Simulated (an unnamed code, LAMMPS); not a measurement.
**Which site? a vacancy of Sc in glassy 75Sc2O3-25SiO2 (mol %) (72 atoms)**

At which site of glassy 75Sc2O3-25SiO2 (mol %) (72 atoms) does a vacancy of Sc cost least, and what about the site decides it?

Program: the unnamed code. Level of theory: Kohn-Sham DFT, PBE, PAW (set soft_1), plane waves. Results are calculated unless marked as measured.

### Step 1. Set-up

The cell holds 72 atoms: 24 Sc, 4 Si and 44 O. Cell: a = 9.736 Å, b = 9.736 Å, c = 9.736 Å, α = 90.0°, β = 90.0°, γ = 90.0°. 72 atoms (24 Sc, 4 Si, 44 O) placed at random at 3.36 g/cm³, melted at 4000 K for 10 ps at fixed volume with the Morse and Coulomb pair potential with partial charges (Pedone, Malavasi, Menziani, Cormack and Segre, J. Phys. Chem. B 110, 11780 (2006)). Quenched from 4000 K to 300 K at 5 K/ps and fixed volume, held 10 ps at zero pressure.

What the set-up can't give: The quench rate of 5 K/ps far exceeds what a furnace or splat quench reaches, so expect more defects and frozen-in strain than in a real sample. The starting topology of bonds comes from the classical model, and needn't be the one that DFT or experiment would give. Only the Γ point is sampled, in a cell whose shortest periodic width is 10 Å.

### Step 2. Single point at the start

A single point comes first, to see the forces before anything moves.

input.yaml

```yaml
crystal:
  lattice:
    - [9.73579, 0.0, 0.0]
    - [0.0, 9.73579, 0.0]
    - [0.0, 0.0, 9.73579]
  atoms:
    - { symbol: Sc, position: [0.27496, 0.62585, 0.14846] }
    - { symbol: Sc, position: [0.83903, 0.95867, 0.98219] }
    - { symbol: Sc, position: [0.83659, 0.67037, 0.439] }
    - { symbol: Sc, position: [0.04166, 0.19325, 0.04556] }
    - { symbol: Sc, position: [0.66018, 0.38847, 0.38886] }
    - { symbol: Sc, position: [0.32683, 0.97424, 0.16499] }
    - { symbol: Sc, position: [0.99993, 0.62819, 0.97739] }
    - { symbol: Sc, position: [0.6355, 0.13733, 0.1685] }
    - { symbol: Sc, position: [0.19015, 0.54004, 0.51898] }
    - { symbol: Sc, position: [0.6215, 0.72786, 0.09917] }
    - { symbol: Sc, position: [0.35345, 0.12676, 0.85265] }
    - { symbol: Sc, position: [0.50935, 0.40377, 0.99354] }
    - { symbol: Sc, position: [0.46539, 0.39218, 0.65773] }
    - { symbol: Sc, position: [0.84731, 0.04294, 0.46785] }
    - { symbol: Sc, position: [0.8254, 0.44217, 0.71323] }
    - { symbol: Sc, position: [0.31571, 0.29649, 0.28681] }
    - { symbol: Sc, position: [0.17149, 0.44572, 0.82287] }
    - { symbol: Sc, position: [0.21327, 0.90244, 0.51419] }
    - { symbol: Sc, position: [0.82129, 0.38701, 0.0498] }
    - { symbol: Sc, position: [0.06657, 0.17303, 0.63991] }
    - { symbol: Sc, position: [0.6843, 0.17857, 0.82634] }
    - { symbol: Sc, position: [0.36297, 0.72149, 0.81876] }
    - { symbol: Sc, position: [0.00045, 0.78042, 0.69451] }
    - { symbol: Sc, position: [0.49566, 0.10332, 0.4898] }
    - { symbol: Si, position: [0.98684, 0.33788, 0.35242] }
    - { symbol: Si, position: [0.67298, 0.86921, 0.68108] }
    - { symbol: Si, position: [0.46255, 0.73255, 0.36955] }
    - { symbol: Si, position: [0.02596, 0.87327, 0.23898] }
    - { symbol: O, position: [0.87475, 0.46364, 0.39932] }
    - { symbol: O, position: [0.35493, 0.34348, 0.8447] }
    - { symbol: O, position: [0.46079, 0.32508, 0.44519] }
    - { symbol: O, position: [0.93193, 0.29972, 0.20633] }
    - { symbol: O, position: [0.6529, 0.36682, 0.17184] }
    - { symbol: O, position: [0.8067, 0.60478, 0.07014] }
    - { symbol: O, position: [0.16595, 0.91048, 0.30475] }
    - { symbol: O, position: [0.1188, 0.37214, 0.63286] }
    - { symbol: O, position: [0.27234, 0.10566, 0.54244] }
    - { symbol: O, position: [0.96661, 0.81906, 0.89907] }
    - { symbol: O, position: [0.33783, 0.93692, 0.9622] }
    - { symbol: O, position: [0.69664, 0.38895, 0.88014] }
    - { symbol: O, position: [0.82223, 0.17377, 0.99524] }
    - { symbol: O, position: [0.4256, 0.85652, 0.45406] }
    - { symbol: O, position: [0.71317, 0.17947, 0.37578] }
    - { symbol: O, position: [0.61764, 0.67169, 0.34933] }
    - { symbol: O, position: [0.04404, 0.68438, 0.49823] }
    - { symbol: O, position: [0.7905, 0.75296, 0.64311] }
    - { symbol: O, position: [0.01979, 0.41366, 0.9816] }
    - { symbol: O, position: [0.98274, 0.97895, 0.12984] }
    - { symbol: O, position: [0.20872, 0.80832, 0.69542] }
    - { symbol: O, position: [0.67929, 0.92562, 0.11474] }
    - { symbol: O, position: [0.21792, 0.61851, 0.94376] }
    - { symbol: O, position: [0.72062, 0.96996, 0.81417] }
    - { symbol: O, position: [0.52123, 0.17361, 0.70103] }
    - { symbol: O, position: [0.53539, 0.8062, 0.72567] }
    - { symbol: O, position: [0.52858, 0.17653, 0.98937] }
    - { symbol: O, position: [0.84691, 0.23259, 0.69671] }
    - { symbol: O, position: [0.34365, 0.61654, 0.38889] }
    - { symbol: O, position: [0.35882, 0.44251, 0.14362] }
    - { symbol: O, position: [0.9784, 0.5799, 0.76912] }
    - { symbol: O, position: [0.89737, 0.8677, 0.35233] }
    - { symbol: O, position: [0.33282, 0.55084, 0.67202] }
    - { symbol: O, position: [0.67216, 0.96942, 0.55274] }
    - { symbol: O, position: [0.21948, 0.15777, 0.15481] }
    - { symbol: O, position: [0.65634, 0.46208, 0.59047] }
    - { symbol: O, position: [0.12659, 0.15255, 0.84377] }
    - { symbol: O, position: [0.13728, 0.39558, 0.34391] }
    - { symbol: O, position: [0.99685, 0.20101, 0.44134] }
    - { symbol: O, position: [0.0034, 0.97709, 0.59336] }
    - { symbol: O, position: [0.42378, 0.78049, 0.20541] }
    - { symbol: O, position: [0.0648, 0.71641, 0.16783] }
    - { symbol: O, position: [0.50324, 0.6144, 0.96637] }
    - { symbol: O, position: [0.46295, 0.10095, 0.27611] }
kpoints:
  mp_grid: { grid: [1, 1, 1] }
hamiltonian:
  xc: pbe
  pseudopotentials: { kind: paw, paw: { folder: soft_1 } }
scf:
  occupations: { method: fixed }
output:
  forces: true
```

Run with:

```sh
> dft run input.yaml --threads 4 --pin off --max-ram 8192MiB --backend cpu --events-out ev --progress --plain --runs-dir out
```

Numbers of over 12 decimals in the logs are rounded to 6 here.

Output:

```text
Engine: dft, aarch64-unknown-linux-gnu
Pseudopotentials: kind: paw
Pseudopotential: Sc, paw, valence charge 11, recommended cutoff 420 eV (normal), soft_1/Sc.paw
Pseudopotential: Si, paw, valence charge 4, recommended cutoff 420 eV (normal), soft_1/Si.paw
Pseudopotential: O, paw, valence charge 6, recommended cutoff 420 eV (normal), soft_1/O.paw
[... 5 lines on functional and potentials left out ...]
Crystal: 72 atoms, lattice volume = 922.813 Å³
Basis set: ecut = 420 eV, 17941 PW (Γ), exchange–correlation on 144×144×144 points (8 copies of the dense FFT grid, shifted against one another)
Bands: 344, of which v1, the nominal top of the filled ones, is band 272 counted from 1 (271 counted from 0)
Symmetry: 1 space group operations
Space group: P1 (ITA 1), of the structure as read, at distance tolerance 9.7e-5 Å
k-points: 1
[... 7 lines on functional and potentials left out ...]
Initial density: superposition of atomic densities (chi_scale 0.1, normalization cell, long waves kept (reshape's long-wave potential 0.67 eV rms))
Initial wavefunctions: pseudopotential atomic-orbital guess
Functional: x = pbe(κ = 0.804, μ = 0.219515), c = pbe(β = 0.066725)
SCF iter   1: F=—  HF=-78909.813474 eV  |F-HF|=—  |Δ(HF+E_count)|=         —  Δρ=6.12e-2  dr2=7.36e1  ethr=3.10e-3  ⟨swp⟩=4.0  Hψ=1051  notcnv=0  defer=65
preconditioner: auto → Resta (q_TF=auto, 2.498 Å⁻¹)  ε∞=6.6  [insulator: Δε(μ)=0.636 eV  Ē_g=9.728 eV  n_scr=250 (ndim 8)  ℏωp=22.9 eV  f_vac=0.003  ε∞_Penn≈6.6]
SCF iter   2: F=—  HF=-78897.443865 eV  |F-HF|=—  |Δ(HF+E_count)|=    1.24e1  Δρ=3.40e-2  dr2=2.15e1  ethr=3.10e-3  ⟨swp⟩=3.0  Hψ=582  notcnv=0  defer=70
SCF iter   3: F=—  HF=-78894.273190 eV  |F-HF|=—  |Δ(HF+E_count)|=    3.17e0  Δρ=2.50e-2  dr2=6.40e0  ethr=3.10e-3  ⟨swp⟩=3.0  Hψ=555  notcnv=0  defer=69
SCF iter   4: F=—  HF=-78893.255534 eV  |F-HF|=—  |Δ(HF+E_count)|=    1.02e0  Δρ=6.81e-3  dr2=7.83e-1  ethr=1.18e-3  ⟨swp⟩=2.0  Hψ=528  notcnv=0  defer=69
SCF iter   5: F=—  HF=-78893.251039 eV  |F-HF|=—  |Δ(HF+E_count)|=   4.49e-3  Δρ=4.03e-3  dr2=1.48e-1  ethr=1.44e-4  ⟨swp⟩=4.0  Hψ=425  notcnv=0  defer=70
SCF iter   6: F=—  HF=-78893.271552 eV  |F-HF|=—  |Δ(HF+E_count)|=   2.05e-2  Δρ=2.10e-3  dr2=4.19e-2  ethr=2.72e-5  ⟨swp⟩=3.0  Hψ=541  notcnv=0  defer=70
SCF iter   7: F=—  HF=-78893.282217 eV  |F-HF|=—  |Δ(HF+E_count)|=   1.07e-2  Δρ=5.95e-4  dr2=4.43e-3  ethr=7.71e-6  ⟨swp⟩=3.0  Hψ=420  notcnv=0  defer=70
SCF iter   8: F=—  HF=-78893.285051 eV  |F-HF|=—  |Δ(HF+E_count)|=   2.83e-3  Δρ=3.45e-4  dr2=1.21e-3  ethr=8.14e-7  ⟨swp⟩=2.0  Hψ=459  notcnv=0  defer=70
SCF iter   9: F=—  HF=-78893.285624 eV  |F-HF|=—  |Δ(HF+E_count)|=   5.73e-4  Δρ=1.61e-4  dr2=2.85e-4  ethr=2.22e-7  ⟨swp⟩=3.0  Hψ=445  notcnv=0  defer=70
SCF iter  10: F=—  HF=-78893.285787 eV  |F-HF|=—  |Δ(HF+E_count)|=   1.63e-4  Δρ=7.41e-5  dr2=5.71e-5  ethr=5.23e-8  ⟨swp⟩=3.0  Hψ=421  notcnv=0  defer=68
SCF iter  11: F=—  HF=-78893.287416 eV  |F-HF|=—  |Δ(HF+E_count)|=   1.63e-3  Δρ=3.46e-5  dr2=1.27e-5  ethr=1.05e-8  ⟨swp⟩=2.0  Hψ=520  notcnv=0  defer=68
SCF iter  12: F=—  HF=-78893.287421 eV  |F-HF|=—  |Δ(HF+E_count)|=   4.48e-6  Δρ=1.44e-5  dr2=2.22e-6  ethr=2.33e-9  ⟨swp⟩=2.0  Hψ=416  notcnv=0  defer=68
SCF iter  13: F=—  HF=-78893.287422 eV  |F-HF|=—  |Δ(HF+E_count)|=   1.20e-6  Δρ=1.03e-5  dr2=1.01e-6  ethr=4.08e-10  ⟨swp⟩=2.0  Hψ=449  notcnv=0  defer=68
SCF iter  14: F=—  HF=-78893.287422 eV  |F-HF|=—  |Δ(HF+E_count)|=   1.36e-7  Δρ=3.27e-6  dr2=1.26e-7  ethr=1.87e-10  ⟨swp⟩=2.0  Hψ=429  notcnv=0  defer=68
SCF iter  15: F=-78893.287422 eV  HF=-78893.287422 eV  |F-HF|=2.04e-8  |Δ(HF+E_count)|=   6.50e-8  Δρ=2.43e-6  dr2=5.61e-8  ethr=1.84e-11  ⟨swp⟩=4.0  Hψ=992  notcnv=0
SCF 1 converged in 15 iterations: F = -78893.287422 eV  dr2 = 5.61e-8
  greatest PAW one-centre occupation: 0.998 electrons in one spin orbital (limit 2), on the Sc atom at site 18 (counted from 0), in its partial waves of l = 0
SCF converged after 15 iterations
Free energy (F): -78893.287422 eV
Harris-Foulkes:  -78893.287422 eV  (|F-HF|=2.04e-8)
Internal energy: -78893.287422 eV  (E = F + TS)
E sigma→0 (E₀):  -78893.287422 eV
Fermi energy:    6.925122 eV
--- Per-component energies (eV) ---
  E_band       = -4436.157730
  E_kinetic    = 12607.961026
  E_local      = -38134.661513  (includes V_loc(G=0)·N_el)
  E_nonlocal   = 5735.948519
  E_hartree    = 14078.398886
  E_xc         = -5480.396374
  E_vxc        = -6799.851017  (∫ρ·V_xc dr)
  E_paw        = -32949.352991  (= ΣΔE_a)
  E_vpaw       = -6002.391562  (= ΣTr[D̂ρ^β])
  E_aug_tail   = 0.035202  (compensation charges beyond the density's cutoff)
  E_ewald      = -34751.220177
  E_smearing   = -0.000000  (= −TS)
  E_closure    = 0.000000  (closes the sum)
  Σ components = -78893.287422   (vs F -78893.287422, Δ=0.00e0)
--- Forces (eV/Å), atoms counted from 1 ---
  atom   1  Sc     0.15876180     0.07332358     0.11892678
  atom   2  Sc     0.30803648    -1.13263512    -0.27047375
  atom   3  Sc     0.63986126     1.27976306     0.05111518
  atom   4  Sc     1.46854112    -0.53315275    -0.07776766
  atom   5  Sc     0.11040125    -0.82178178    -0.48222546
  atom   6  Sc    -0.14754514     0.88506494    -0.67774150
  atom   7  Sc    -1.40194562     2.27860456     0.88971940
  atom   8  Sc     0.31838587    -0.16494703    -0.04095082
  atom   9  Sc    -0.40761706     0.16351655    -0.68728996
  atom  10  Sc     0.67038858    -1.00962086     0.31599343
  atom  11  Sc    -0.24654699    -0.84203714     0.56370854
  atom  12  Sc    -0.73855814     0.26080104     1.00239159
  atom  13  Sc     0.61859280    -0.23849195    -0.77024481
  atom  14  Sc     0.26268399     0.15030233    -0.28640964
[...]
atom  71  O     -0.03779385     0.62273848     0.29998960
  atom  72  O     -0.59497558     0.11084407    -0.13882753
  max |Σ_I F_I| component: 3.83e-5 eV/Å
```

Elapsed: 9.5 s, on 4 threads of Arm Neoverse V2, shared host; peak memory 1.2 GiB; 36 s of CPU time.

The r.m.s. force at the start is 1.0 eV/Å.

### Step 3. Relaxation

With the cell held, the atoms are moved downhill towards a nearby minimum.

input.yaml

```yaml
crystal:
  lattice:
    - [9.73579, 0.0, 0.0]
    - [0.0, 9.73579, 0.0]
    - [0.0, 0.0, 9.73579]
  atoms:
    [... the 72 atom lines of step 2 ...]
kpoints:
  mp_grid: { grid: [1, 1, 1] }
hamiltonian:
  xc: pbe
  pseudopotentials: { kind: paw, paw: { folder: soft_1 } }
scf:
  occupations: { method: fixed }
output:
  forces: true
relax:
  f_tol: 0.05
  max_steps: 120
```

Output:

```text
[...]
Crystal: 72 atoms, lattice volume = 922.813 Å³
Basis set: ecut = 420 eV, 17941 PW (Γ), exchange–correlation on 144×144×144 points (8 copies of the dense FFT grid, shifted against one another)
Bands: 344, of which v1, the nominal top of the filled ones, is band 272 counted from 1 (271 counted from 0)
Symmetry: 1 space group operations
[...]
k-points: 1
[...]
SCF iter   1: F=—  HF=-78909.813474 eV  |F-HF|=—  |Δ(HF+E_count)|=         —  Δρ=6.12e-2  dr2=7.36e1  ethr=3.10e-3  ⟨swp⟩=4.0  Hψ=1051  notcnv=0  defer=65
[...]
SCF iter  11: F=-78893.287416 eV  HF=-78893.287416 eV  |F-HF|=1.35e-7  |Δ(HF+E_count)|=   2.30e-5  Δρ=3.44e-5  dr2=1.27e-5  ethr=1.05e-8  ⟨swp⟩=4.0  Hψ=928  notcnv=0
SCF 1 converged in 11 iterations: F = -78893.287416 eV  dr2 = 1.27e-5
[...]
relax step   1: F+E_penalty+E_count = -78893.28741599 eV  Δ(F+E_penalty+E_count) = +0.000e0 eV  max|allowed force component| = 4.777e0 eV/Å  Δτ_max = 0.0000 Å  (11 SCF iters, dr2 threshold 6.25e-5 eV, accepted)
[...]
relax step   2: F+E_penalty+E_count = -78896.35303650 eV  Δ(F+E_penalty+E_count) = -3.066e0 eV  max|allowed force component| = 2.783e0 eV/Å  Δτ_max = 0.1986 Å  (7 SCF iters, dr2 threshold 1.00e-4 eV, accepted)
[...]
relax step   3: F+E_penalty+E_count = -78897.37798182 eV  Δ(F+E_penalty+E_count) = -1.025e0 eV  max|allowed force component| = 1.284e0 eV/Å  Δτ_max = 0.1645 Å  (7 SCF iters, dr2 threshold 1.00e-4 eV, accepted)
relax step   4: F+E_penalty+E_count = -78897.85630647 eV  Δ(F+E_penalty+E_count) = -4.783e-1 eV  max|allowed force component| = 4.882e-1 eV/Å  Δτ_max = 0.2000 Å  (7 SCF iters, dr2 threshold 1.00e-4 eV, accepted)
relax step   5: F+E_penalty+E_count = -78897.98169552 eV  Δ(F+E_penalty+E_count) = -1.254e-1 eV  max|allowed force component| = 3.800e-1 eV/Å  Δτ_max = 0.2000 Å  (7 SCF iters, dr2 threshold 3.45e-5 eV, accepted)
relax step   6: F+E_penalty+E_count = -78898.00556394 eV  Δ(F+E_penalty+E_count) = -2.387e-2 eV  max|allowed force component| = 2.883e-1 eV/Å  Δτ_max = 0.0949 Å  (7 SCF iters, dr2 threshold 2.09e-5 eV, accepted)
relax step   7: F+E_penalty+E_count = -78898.04212701 eV  Δ(F+E_penalty+E_count) = -3.656e-2 eV  max|allowed force component| = 3.531e-2 eV/Å  Δτ_max = 0.0713 Å  (6 SCF iters, dr2 threshold 4.79e-5 eV, accepted)
[...]
relax step   8: F+E_penalty+E_count = -78898.04213378 eV  Δ(F+E_penalty+E_count) = -6.774e-6 eV  max|allowed force component| = 3.514e-2 eV/Å  Δτ_max = 0.0000 Å  (5 SCF iters, accepted)
SCF converged after 5 iterations
Free energy (F): -78898.042134 eV
[...]
Internal energy: -78898.042134 eV  (E = F + TS)
E sigma→0 (E₀):  -78898.042134 eV
Fermi energy:    6.792445 eV
[...]
--- Forces (eV/Å), atoms counted from 1 ---
  atom   1  Sc     0.00222387    -0.02196859     0.01292900
  atom   2  Sc     0.01670509    -0.03488487     0.00216027
  atom   3  Sc     0.00100618    -0.00608168    -0.00047696
  atom   4  Sc     0.01057396    -0.00543919     0.01554517
  atom   5  Sc     0.00618083    -0.00686100     0.01536638
  atom   6  Sc    -0.00395605     0.00854474    -0.00166383
  atom   7  Sc     0.01739226     0.00977224     0.00684951
  atom   8  Sc    -0.00732012    -0.00973519     0.02885864
  atom   9  Sc    -0.00498776     0.01975567    -0.01237180
  atom  10  Sc    -0.01666362     0.00039328     0.00575559
  atom  11  Sc    -0.02137764    -0.01707658    -0.00395544
  atom  12  Sc    -0.01874251     0.01430783     0.00345230
  atom  13  Sc     0.02877193    -0.00577527     0.02020934
  atom  14  Sc     0.00083991    -0.00689061    -0.01205414
[...]
atom  71  O      0.00645284     0.00648712    -0.00214625
  atom  72  O      0.01490876    -0.00114389    -0.01369864
  max |Σ_I F_I| component: 1.59e-4 eV/Å
--- Relaxed structure (8 steps of the walk, 8 accepted, 0 SCFs on fresh bases) ---
  F+E_penalty+E_count = -78898.04213378 eV   max|allowed force component| = 3.514e-2 eV/Å
  atoms:
    - { symbol: Sc, position: [0.302066, 0.625239, 0.130706] }
    - { symbol: Sc, position: [0.840824, 0.949596, 0.984729] }
    - { symbol: Sc, position: [0.838071, 0.675168, 0.430001] }
    - { symbol: Sc, position: [0.043038, 0.197214, 0.045220] }
[...]
- { symbol: O, position: [0.449095, 0.104597, 0.264708] }
```

It took 44 s on 4 threads; peak memory 1.2 GiB; 2.8 min of CPU time.

The relaxation converged after 8 steps, 4.75 eV below its start, with a largest force component of 0.035 eV/Å.

(Continued in part 2 of 3.)

[Logs are printed without paths, hosts, clocks, repeated set-up lines and the standing remarks that a program may print on its own settings, such as how far it seeks lower states.]

[Hosts, paths, dates, database ids (printed as entryN), source tags and the programs' standing remarks are cut or masked in the printed files.]
